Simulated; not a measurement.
**Surface bands of Ni(110), 15 layers**

Wanted: the surface levels of Ni(110), 15 layers, and its levels against the vacuum.

Method: plane-wave DFT, PBEsol, built-in PAW.

**Measured values to reproduce.**

“Anisotropic work function of elemental crystals” (2019, arxiv:1902.07811) quotes from earlier work for Ni (clean (110) face, a compiled value): work function (clean (110) face, a compiled value) 4.55 eV.

**1. The structure**

The cell holds 15 atoms: 15 Ni. Its edges and angles: a = 3.520 Å, b = 2.489 Å, c = 35.423 Å, α = 90.0°, β = 90.0°, γ = 90.0°. Vacuum lies along c.

**2. Relaxation**

The structure is relaxed first, because levels and dipoles at a surface follow the positions of the outer atoms.

File input.yaml:

```yaml
crystal:
  lattice:
    - [3.52, 0.0, 0.0]
    - [0.0, 2.4890158698, 0.0]
    - [0.0, 0.0, 35.4231110884]
  atoms:
    - { symbol: Ni, position: [0.0, 0.0, 0.2540714162], spin: 0.7 }
    - { symbol: Ni, position: [0.5, 0.5, 0.289204071], spin: 0.7 }
    - { symbol: Ni, position: [0.0, 0.0, 0.3243367258], spin: 0.7 }
    - { symbol: Ni, position: [0.5, 0.5, 0.3594693807], spin: 0.7 }
    - { symbol: Ni, position: [0.0, 0.0, 0.3946020355], spin: 0.7 }
    - { symbol: Ni, position: [0.5, 0.5, 0.4297346903], spin: 0.7 }
    - { symbol: Ni, position: [0.0, 0.0, 0.4648673452], spin: 0.7 }
    - { symbol: Ni, position: [0.5, 0.5, 0.5], spin: 0.7 }
    - { symbol: Ni, position: [0.0, 0.0, 0.5351326548], spin: 0.7 }
    - { symbol: Ni, position: [0.5, 0.5, 0.5702653097], spin: 0.7 }
    - { symbol: Ni, position: [0.0, 0.0, 0.6053979645], spin: 0.7 }
    - { symbol: Ni, position: [0.5, 0.5, 0.6405306193], spin: 0.7 }
    - { symbol: Ni, position: [0.0, 0.0, 0.6756632742], spin: 0.7 }
    - { symbol: Ni, position: [0.5, 0.5, 0.710795929], spin: 0.7 }
    - { symbol: Ni, position: [0.0, 0.0, 0.7459285838], spin: 0.7 }
magnetization:
  spin_polarized: true
kpoints:
  mp_grid: { grid: [12, 16, 1] }
hamiltonian:
  xc: pbesol
scf:
  occupations: { method: fermi_dirac, width: 0.1 }
  convergence: { dr2_threshold: 1.0e-08 }
efield:
  axis: 3
  dipole_correction: true
  ramp_position: 0.97
  ramp_width: 0.06
relax:
  f_tol: 0.01
  max_steps: 60
  constraints: [{ sites: [3, 4, 5, 6, 7, 8, 9, 10, 11] }]
output:
  write_potential: true
  write_density: true
  volumetric_format: npy
```

Run with:

```
dft run input.yaml --threads 4 --pin off --max-ram 12288MiB --backend cpu --events-out ev --progress --plain --runs-dir out
```

Numbers of over 12 decimals in the logs are rounded to 6 here.

Output:

```text
Engine: dft, aarch64-unknown-linux-gnu
Pseudopotentials: kind: paw
Pseudopotential: Ni, paw, valence charge 18, recommended cutoff 420 eV (normal), Ni.paw
Functional definition: PBEsol
  exchange = pbesol_x
  correlation = pbesol_c
Crystal: 15 atoms, lattice volume = 310.354 Å³
Basis set: ecut = 420 eV, 6017 PW (Γ), exchange–correlation on 48×36×480 points (8 copies of the dense FFT grid, shifted against one another)
Bands: 169, of which v1, the nominal top of the filled ones, is band 135 counted from 1 (134 counted from 0)
Symmetry: 4 space group operations
k-points: 63 of 192
Non-local potential: Ni, projectors of the file, l = 0: 3, l = 1: 2, l = 2: 3, l = 3: 1
PAW form: soft (Blöchl's): semilocal exchange-correlation on the pseudo side does not see the compensation charge
PAW frozen core: Ni, regenerated for the run's functional, and the local potential with it (the file was generated under x = pbe(κ = 0.804, μ = 0.219515), c = pbe(β = 0.066725))
PAW one-centre angular grid: Ni, 590 points (default); XC on 64 Gauss nodes
Initial density: superposition of atomic densities (neutral atoms: chi_scale 0, normalization atom)
Starting moments: Σ|m| = 10.5 μB on 15 of 15 sites
Initial wavefunctions: pseudopotential atomic-orbital guess
Functional: x = pbesol(κ = 0.804, μ = 0.123457), c = pbesol(β = 0.046)
SCF iter   1: F=—  HF=-87060.450127 eV  |F-HF|=—  |Δ(HF+E_count)|=         —  Δρ=4.75e-2 (↑1.81e-2 ↓4.75e-2)  dr2=1.87e1  dr2_m=9.47e-1  M=11.098 μB ∫|m|=11.619 μB  β_m=1.00  ethr=3.10e-3  p=0.000 e·Å  D=5.69e-13 V/Å  ΔV_dip=-0.00 eV  dr2_dipole=6.82e-8  V_vac-E_F(+/−)=7.39/7.39 eV  ⟨swp⟩=7.2  Hψ=89288  notcnv=0  defer=1245
Mixer restart at iter 1: flushing history
efield: sawtooth ramp at fractional position 0.9700 (set: `efield.ramp_position`, or a place that a band, a saddle search or an elastic batch's reference lends), width 0.0600; the density the first Hamiltonian is built on has a dipole p = 0.000 e·Å; the dipole correction subtracts the counter field D = 5.69e-13 V/Å, which shifts the + side's vacuum level by -0.00 eV against the − side's; the planar-averaged density in the ramp window peaks in size at 1.0e-5 e/Å³
preconditioner: auto → LDOS  [metal: Δε(μ)=0.002 eV  Ē_g=7.726 eV  σ=0.100 eV  W_gap=0.01  n_scr=94 (ndim 8)  ℏωp=25.8 eV  f_vac=0.438  D(μ)=28.39/eV (n_scr^D=354)]
spin=Collinear: LDOS preconditioning applied to the charge; magnetization (m = ρ↑ − ρ↓) channel mixes plain (no charge-response kernel on spin).
SCF iter   2: F=—  HF=-87059.053700 eV  |F-HF|=—  |Δ(HF+E_count)|=    1.40e0  Δρ=1.89e-2 (↑1.89e-2 ↓1.56e-2)  dr2=2.80e0  dr2_m=1.58e-2  M=10.845 μB ∫|m|=11.830 μB  β_m=0.29  ethr=3.10e-3  p=-0.000 e·Å  D=-7.62e-7 V/Å  ΔV_dip=0.00 eV  dr2_dipole=9.24e-9  V_vac-E_F(+/−)=6.12/6.12 eV  ⟨swp⟩=2.4  Hψ=35784  notcnv=0  defer=1964
density mixer auto → msr1: a metal under ldos (density of states about μ 3.92 of a free-electron gas's, 94 screened modes)
SCF iter   3: F=—  HF=-87063.663569 eV  |F-HF|=—  |Δ(HF+E_count)|=    4.61e0  Δρ=8.42e-3 (↑8.42e-3 ↓5.91e-3)  dr2=6.85e-1  dr2_m=2.22e-2  M=10.833 μB ∫|m|=11.825 μB  β_m=0.46  ethr=1.04e-3  p=-0.000 e·Å  D=-1.66e-7 V/Å  ΔV_dip=0.00 eV  dr2_dipole=9.54e-9  V_vac-E_F(+/−)=5.73/5.73 eV  ⟨swp⟩=2.8  Hψ=35085  notcnv=0  defer=2021
SCF iter   4: F=—  HF=-87070.029784 eV  |F-HF|=—  |Δ(HF+E_count)|=    6.37e0  Δρ=8.09e-3 (↑6.78e-3 ↓8.09e-3)  dr2=4.50e-1  dr2_m=5.49e-3  M=10.516 μB ∫|m|=11.714 μB  β_m=0.73  ethr=2.54e-4  p=0.000 e·Å  D=1.63e-6 V/Å  ΔV_dip=-0.00 eV  dr2_dipole=3.42e-11  V_vac-E_F(+/−)=4.96/4.96 eV  ⟨swp⟩=2.6  Hψ=38147  notcnv=0  defer=2046
SCF iter   5: F=—  HF=-87071.685046 eV  |F-HF|=—  |Δ(HF+E_count)|=    1.66e0  Δρ=7.56e-3 (↑5.96e-3 ↓7.56e-3)  dr2=4.71e-1  dr2_m=9.11e-3  M=10.107 μB ∫|m|=11.388 μB  β_m=0.62  ethr=1.67e-4  p=0.000 e·Å  D=2.06e-6 V/Å  ΔV_dip=-0.00 eV  dr2_dipole=7.83e-8  V_vac-E_F(+/−)=4.79/4.79 eV  ⟨swp⟩=2.3  Hψ=36783  notcnv=0  defer=2011
SCF iter   6: F=—  HF=-87071.667837 eV  |F-HF|=—  |Δ(HF+E_count)|=   1.72e-2  Δρ=3.08e-3 (↑1.96e-3 ↓3.08e-3)  dr2=5.78e-2  dr2_m=5.71e-3  M=9.982 μB ∫|m|=11.283 μB  β_m=0.69  ethr=1.67e-4  p=0.000 e·Å  D=9.10e-7 V/Å  ΔV_dip=-0.00 eV  dr2_dipole=6.25e-10  V_vac-E_F(+/−)=4.71/4.71 eV  ⟨swp⟩=2.1  Hψ=34180  notcnv=0  defer=1995
SCF iter   7: F=—  HF=-87071.679403 eV  |F-HF|=—  |Δ(HF+E_count)|=         —  Δρ=4.47e-3 (↑2.06e-3 ↓4.47e-3)  dr2=4.93e-2  dr2_m=2.04e-2  M=9.743 μB ∫|m|=11.018 μB  β_m=0.69  ethr=2.14e-5  p=0.000 e·Å  D=5.48e-7 V/Å  ΔV_dip=-0.00 eV  dr2_dipole=1.15e-10  V_vac-E_F(+/−)=4.70/4.70 eV  ⟨swp⟩=3.1  Hψ=41295  notcnv=0  defer=2004
SCF iter   8: F=—  HF=-87071.662587 eV  |F-HF|=—  |Δ(HF+E_count)|=   1.68e-2  Δρ=2.31e-3 (↑1.25e-3 ↓2.31e-3)  dr2=2.70e-2  dr2_m=1.39e-3  M=9.771 μB ∫|m|=11.030 μB  β_m=0.66  ethr=1.82e-5  p=0.000 e·Å  D=3.18e-7 V/Å  ΔV_dip=-0.00 eV  dr2_dipole=5.90e-14  V_vac-E_F(+/−)=4.62/4.62 eV  ⟨swp⟩=2.0  Hψ=32121  notcnv=0  defer=2005
SCF iter   9: F=—  HF=-87071.670137 eV  |F-HF|=—  |Δ(HF+E_count)|=   7.55e-3  Δρ=1.22e-3 (↑9.61e-4 ↓1.22e-3)  dr2=8.96e-3  dr2_m=1.81e-4  M=9.746 μB ∫|m|=10.999 μB  β_m=0.50  ethr=9.99e-6  p=-0.000 e·Å  D=-4.13e-7 V/Å  ΔV_dip=0.00 eV  dr2_dipole=4.10e-11  V_vac-E_F(+/−)=4.63/4.63 eV  ⟨swp⟩=2.1  Hψ=33460  notcnv=0  defer=2005
SCF iter  10: F=—  HF=-87071.668980 eV  |F-HF|=—  |Δ(HF+E_count)|=   1.16e-3  Δρ=2.57e-4 (↑1.22e-4 ↓2.57e-4)  dr2=2.80e-4  dr2_m=3.04e-5  M=9.733 μB ∫|m|=10.984 μB  β_m=0.57  ethr=3.32e-6  p=-0.000 e·Å  D=-9.23e-8 V/Å  ΔV_dip=0.00 eV  dr2_dipole=1.68e-11  V_vac-E_F(+/−)=4.63/4.63 eV  ⟨swp⟩=2.7  Hψ=34484  notcnv=0  defer=2004
SCF iter  11: F=—  HF=-87071.669644 eV  |F-HF|=—  |Δ(HF+E_count)|=   6.64e-4  Δρ=4.97e-5 (↑4.21e-5 ↓4.97e-5)  dr2=1.60e-5  dr2_m=2.30e-6  M=9.721 μB ∫|m|=10.973 μB  β_m=0.62  ethr=1.04e-7  p=-0.000 e·Å  D=-1.05e-7 V/Å  ΔV_dip=0.00 eV  dr2_dipole=6.61e-13  V_vac-E_F(+/−)=4.61/4.61 eV  ⟨swp⟩=2.9  Hψ=43147  notcnv=0  defer=2004
SCF iter  12: F=—  HF=-87071.669647 eV  |F-HF|=—  |Δ(HF+E_count)|=   3.67e-6  Δρ=4.28e-5 (↑2.83e-5 ↓4.28e-5)  dr2=9.59e-6  dr2_m=9.31e-7  M=9.721 μB ∫|m|=10.972 μB  β_m=0.65  ethr=5.91e-9  p=-0.000 e·Å  D=-8.15e-8 V/Å  ΔV_dip=0.00 eV  dr2_dipole=1.38e-11  V_vac-E_F(+/−)=4.61/4.61 eV  ⟨swp⟩=2.5  Hψ=39642  notcnv=0  defer=2004
[...]
SCF iter   6: F=—  HF=-87071.883466 eV  |F-HF|=—  |Δ(HF+E_count)|=   1.96e-6  Δρ=1.22e-5 (↑1.22e-5 ↓9.49e-6)  dr2=1.72e-6  dr2_m=7.29e-8  M=9.643 μB ∫|m|=10.860 μB  β_m=0.65  ethr=6.34e-10  p=0.000 e·Å  D=5.93e-9 V/Å  ΔV_dip=-0.00 eV  dr2_dipole=1.01e-11  V_vac-E_F(+/−)=4.64/4.64 eV  ⟨swp⟩=2.1  Hψ=32029  notcnv=0  defer=2058
SCF iter   7: F=—  HF=-87071.883466 eV  |F-HF|=—  |Δ(HF+E_count)|=   5.22e-8  Δρ=9.70e-6 (↑8.78e-6 ↓9.70e-6)  dr2=5.57e-7  dr2_m=3.46e-8  M=9.643 μB ∫|m|=10.860 μB  β_m=0.53  ethr=6.34e-10  p=0.000 e·Å  D=9.67e-9 V/Å  ΔV_dip=-0.00 eV  dr2_dipole=8.23e-12  V_vac-E_F(+/−)=4.64/4.64 eV  ⟨swp⟩=2.1  Hψ=33445  notcnv=0  defer=2058
SCF iter   8: F=—  HF=-87071.883466 eV  |F-HF|=—  |Δ(HF+E_count)|=   1.29e-7  Δρ=3.09e-6 (↑3.09e-6 ↓2.36e-6)  dr2=9.08e-8  dr2_m=1.92e-8  M=9.643 μB ∫|m|=10.860 μB  β_m=0.65  ethr=2.06e-10  p=0.000 e·Å  D=4.30e-9 V/Å  ΔV_dip=-0.00 eV  dr2_dipole=4.99e-13  V_vac-E_F(+/−)=4.64/4.64 eV  ⟨swp⟩=2.9  Hψ=35476  notcnv=0  defer=2058
SCF iter   9: F=—  HF=-87071.883466 eV  |F-HF|=—  |Δ(HF+E_count)|=   6.79e-8  Δρ=3.28e-6 (↑2.47e-6 ↓3.28e-6)  dr2=9.58e-8  dr2_m=4.52e-9  M=9.643 μB ∫|m|=10.860 μB  β_m=0.52  ethr=3.36e-11  p=0.000 e·Å  D=3.83e-9 V/Å  ΔV_dip=-0.00 eV  dr2_dipole=2.13e-12  V_vac-E_F(+/−)=4.64/4.64 eV  ⟨swp⟩=2.3  Hψ=31913  notcnv=0  defer=2058
SCF iter  10: F=—  HF=-87071.883466 eV  |F-HF|=—  |Δ(HF+E_count)|=   1.74e-8  Δρ=1.07e-6 (↑1.07e-6 ↓9.26e-7)  dr2=3.42e-9  dr2_m=2.27e-9  M=9.643 μB ∫|m|=10.860 μB  β_m=0.59  ethr=3.36e-11  p=0.000 e·Å  D=1.31e-9 V/Å  ΔV_dip=-0.00 eV  dr2_dipole=1.81e-13  V_vac-E_F(+/−)=4.64/4.64 eV  ⟨swp⟩=2.0  Hψ=30337  notcnv=0  defer=2058
SCF iter  11: F=—  HF=-87071.883466 eV  |F-HF|=—  |Δ(HF+E_count)|=   6.85e-9  Δρ=1.82e-6 (↑4.06e-7 ↓1.82e-6)  dr2=4.53e-8  dr2_m=1.77e-9  M=9.643 μB ∫|m|=10.860 μB  β_m=0.55  ethr=1.27e-12  p=0.000 e·Å  D=1.54e-9 V/Å  ΔV_dip=-0.00 eV  dr2_dipole=5.52e-14  V_vac-E_F(+/−)=4.64/4.64 eV  ⟨swp⟩=3.2  Hψ=41252  notcnv=0  defer=2058
SCF iter  12: F=-87071.883466 eV  HF=-87071.883466 eV  |F-HF|=3.68e-9  |Δ(HF+E_count)|=  8.44e-10  Δρ=7.89e-7 (↑1.28e-7 ↓7.89e-7)  dr2=5.35e-9  dr2_m=3.88e-10  M=9.643 μB ∫|m|=10.860 μB  ethr=1.27e-12  p=0.000 e·Å  D=2.03e-10 V/Å  ΔV_dip=-0.00 eV  dr2_dipole=7.91e-14  V_vac-E_F(+/−)=4.64/4.64 eV  ⟨swp⟩=6.2  Hψ=125372  notcnv=0
SCF 6 converged in 12 iterations: F = -87071.883466 eV  dr2 = 5.35e-9
relax step   6: F+E_penalty+E_count = -87071.88346606 eV  Δ(F+E_penalty+E_count) = -7.603e-5 eV  max|allowed force component| = 3.637e-4 eV/Å  Δτ_max = 0.0038 Å  (12 SCF iters, accepted)
NSCF: frozen V_eff on 63 k-points
the band table was solved once a step of the walk had ended and its energy, with any forces and stress, was formed, with the checks that follow a solve (98176 applications of the Hamiltonian). They found nothing against the state; the energy, forces and stress were not computed again (output.eigenvalues in the input reference)
WARN: The output density's exchange-correlation potential varies sharply where the density is thin. Do not read a vacuum level from v_tot or v_xc, or from such a field of the output density. On a cell that repeats whose density bears no net charge and no dipole along the vacuum's axis use v_es (v_loc + v_h of the components); under efield.dipole_correction with no amplitude use v_es + v_field, which holds any externa [...]
SCF converged after 12 iterations
Magnetization: 9.6435 μB (139.8217 up, 130.1783 down)
Absolute magnetization: 10.8714 μB (∫|ρ↑−ρ↓|, with the PAW one-centre terms)
Spin contamination: 0.1034 ħ² per cell (⟨S²⟩ above its minimum at these occupations)
Per-site moments (μB) at R_I (Å): [(0.780370, 0.963049), (0.676796, 0.991634), (0.667398, 0.963049), (0.655010, 1.011818), (0.652116, 1.001133), (0.668724, 1.026719), (0.643102, 1.026719), (0.666329, 1.026719), (0.643102, 1.026719), (0.668724, 1.026719), (0.652116, 1.001133), (0.655010, 1.011818), (0.667397, 0.963049), (0.676796, 0.991634), (0.780370, 0.963049)]
Free energy (F): -87071.883466 eV
Harris-Foulkes:  -87071.883466 eV  (|F-HF|=3.68e-9)
Internal energy: -87071.038260 eV  (E = F + TS)
E sigma→0 (E₀):  -87071.460863 eV
Entropy (-TS):   -0.845206 eV (-56.347 meV/atom)
Fermi energy:    7.294479 eV
Dipole field:    D = -0.000000 V/Å  (p = -0.000001 e·Å, saw-weighted, corrected)
Work function:   Φ+ = 4.6362 eV   Φ− = 4.6362 eV
Levels:          The Fermi level and band energies are counted from a zero that moves with the ramp; work functions are not
--- Per-component energies (eV) ---
  E_band       = -7168.106346
  E_kinetic    = 4234.221780
  E_local      = -1074261.606133  (includes V_loc(G=0)·N_el)
  E_nonlocal   = 9554.218174
  E_hartree    = 531396.484596
  E_xc         = -1262.144356
  E_vxc        = -1633.184563  (∫ρ·V_xc dr)
  E_paw        = -23926.093939  (= ΣΔE_a)
  E_vpaw       = -7854.775905  (= ΣTr[D̂ρ^β])
  E_aug_tail   = 0.007860  (compensation charges beyond the density's cutoff)
  E_efield     = 0.000000  (sawtooth field / dipole correction)
  E_vefield    = -0.000000  (∫n·V_field dr)
  E_ewald      = 467190.914425
  E_core_change = 2.959333  (= ΣΔE_core)
  E_smearing   = -0.845206  (= −TS)
  E_closure    = -0.000000  (closes the sum)
  Σ components = -87071.883466   (vs F -87071.883466, Δ=0.00e0)
--- Forces (eV/Å), atoms counted from 1 ---
  atom   1  Ni     0.00000000     0.00000000    -0.00021707
  atom   2  Ni     0.00000000     0.00000000     0.00032625
  atom   3  Ni     0.00000000     0.00000000     0.00036374
  atom   4  Ni     0.00000000     0.00000000     0.38384960
  atom   5  Ni     0.00000000     0.00000000     0.10838786
  atom   6  Ni     0.00000000     0.00000000     0.02521661
  atom   7  Ni     0.00000000     0.00000000     0.00493899
  atom   8  Ni     0.00000000     0.00000000    -0.00000001
  atom   9  Ni     0.00000000     0.00000000    -0.00493903
  atom  10  Ni     0.00000000     0.00000000    -0.02521667
  atom  11  Ni     0.00000000     0.00000000    -0.10838816
  atom  12  Ni     0.00000000     0.00000000    -0.38385015
  atom  13  Ni     0.00000000     0.00000000    -0.00036351
  atom  14  Ni     0.00000000     0.00000000    -0.00032571
  atom  15  Ni     0.00000000     0.00000000     0.00021728
  max |Σ_I F_I| component: 3.69e-8 eV/Å
--- Band table (eV; the first three rows and the last of 126) ---
  k-point 0 ↑: bands = [... 131 lower, 6.4945, 6.5449, 6.5514, 6.6431, 6.6749, 6.7289, 6.7298, 6.7761, ... 30 higher]
  k-point 1 ↑: bands = [... 131 lower, 6.4545, 6.5728, 6.5985, 6.6080, 6.6137, 6.6889, 6.7196, 6.7302, ... 30 higher]
  k-point 2 ↑: bands = [... 131 lower, 6.4198, 6.4851, 6.5236, 6.5608, 6.5878, 6.6391, 6.7193, 6.8095, ... 30 higher]
  k-point 62 ↓: bands = [... 131 lower, 7.5135, 7.5306, 7.6317, 7.6383, 7.6487, 7.7061, 8.3691, 8.4914, ... 30 higher]
--- Relaxed structure (6 steps of the walk, 5 accepted, 0 SCFs on fresh bases) ---
  F+E_penalty+E_count = -87071.88346606 eV   max|allowed force component| = 3.637e-4 eV/Å
  atoms:
    - { symbol: Ni, position: [0.0, 0.0, 0.260180] }
    - { symbol: Ni, position: [0.5, 0.5, 0.290224] }
    - { symbol: Ni, position: [0.0, 0.0, 0.326088] }
    - { symbol: Ni, position: [0.5, 0.5, 0.3594693807] }
    - { symbol: Ni, position: [0.0, 0.0, 0.3946020355] }
    - { symbol: Ni, position: [0.5, 0.5, 0.429735] }
    - { symbol: Ni, position: [0.0, 0.0, 0.4648673452] }
    - { symbol: Ni, position: [0.5, 0.5, 0.500000] }
    - { symbol: Ni, position: [0.0, 0.0, 0.5351326548] }
    - { symbol: Ni, position: [0.5, 0.5, 0.570265] }
    - { symbol: Ni, position: [0.0, 0.0, 0.6053979645] }
    - { symbol: Ni, position: [0.5, 0.5, 0.6405306193] }
    - { symbol: Ni, position: [0.0, 0.0, 0.673912] }
    - { symbol: Ni, position: [0.5, 0.5, 0.709776] }
    - { symbol: Ni, position: [0.0, 0.0, 0.739820] }
```

It took 49 min on 4 threads of Arm Neoverse V1, shared host; peak memory 4.6 GiB; 3.3 h of CPU time.

Step by step:

```
step  energy less that of the first step (eV)  largest force component (eV/Å)
   1                                   0.0000                          1.0308
   2                                  -0.1401                          0.6415
   3                                  -0.2110                          0.1412
   4                                  -0.2101                          0.1712
   5                                  -0.2137                          0.0173
   6                                  -0.2138                          0.0004
```

Relaxation step 4 was tried and not accepted.

Forces are held to the 4 operations that the run works with; a distortion that breaks them can't arise in this run.

The atoms that moved most (Å):

```
atom     dx     dy      dz  length
Ni15  0.000  0.000  -0.216   0.216
 Ni1  0.000  0.000   0.216   0.216
Ni13  0.000  0.000  -0.062   0.062
 Ni3  0.000  0.000   0.062   0.062
Ni14  0.000  0.000  -0.036   0.036
 Ni2  0.000  0.000   0.036   0.036
```

Numbers from this step:

```yaml
energy_at_zero_smearing: -87071.4609 eV
total_moment: 9.643 μB
work_function_upper_face: 4.636 eV
```

Site moment by atom:

```
atom  site moment (μB)
 Ni1             0.780
 Ni2             0.677
 Ni3             0.667
 Ni4             0.655
 Ni5             0.652
 Ni6             0.669
 Ni7             0.643
 Ni8             0.666
 Ni9             0.643
Ni10             0.669
Ni11             0.652
Ni12             0.655
Ni13             0.667
Ni14             0.677
Ni15             0.780
```

The relaxation took 6 steps and lowered the energy by 0.21 eV; the largest force on the free atoms ends at 3.6e-4 eV/Å.

The work function of the upper face is 4.64 eV.

(Continued in part 2 of 3.)

[Logs are printed without paths, hosts, clocks, repeated set-up lines and the standing remarks that a program may print on its own settings, such as how far it seeks lower states.]

[Hosts, paths, dates, database ids (printed as entryN), source tags and the programs' standing remarks are cut or masked in the printed files.]

[Maps of the electrostatic potential energy from the program leave out the sawtooth potential of an applied field or a dipole correction, so their vacuum need not be flat; planar profiles and work functions include it.]
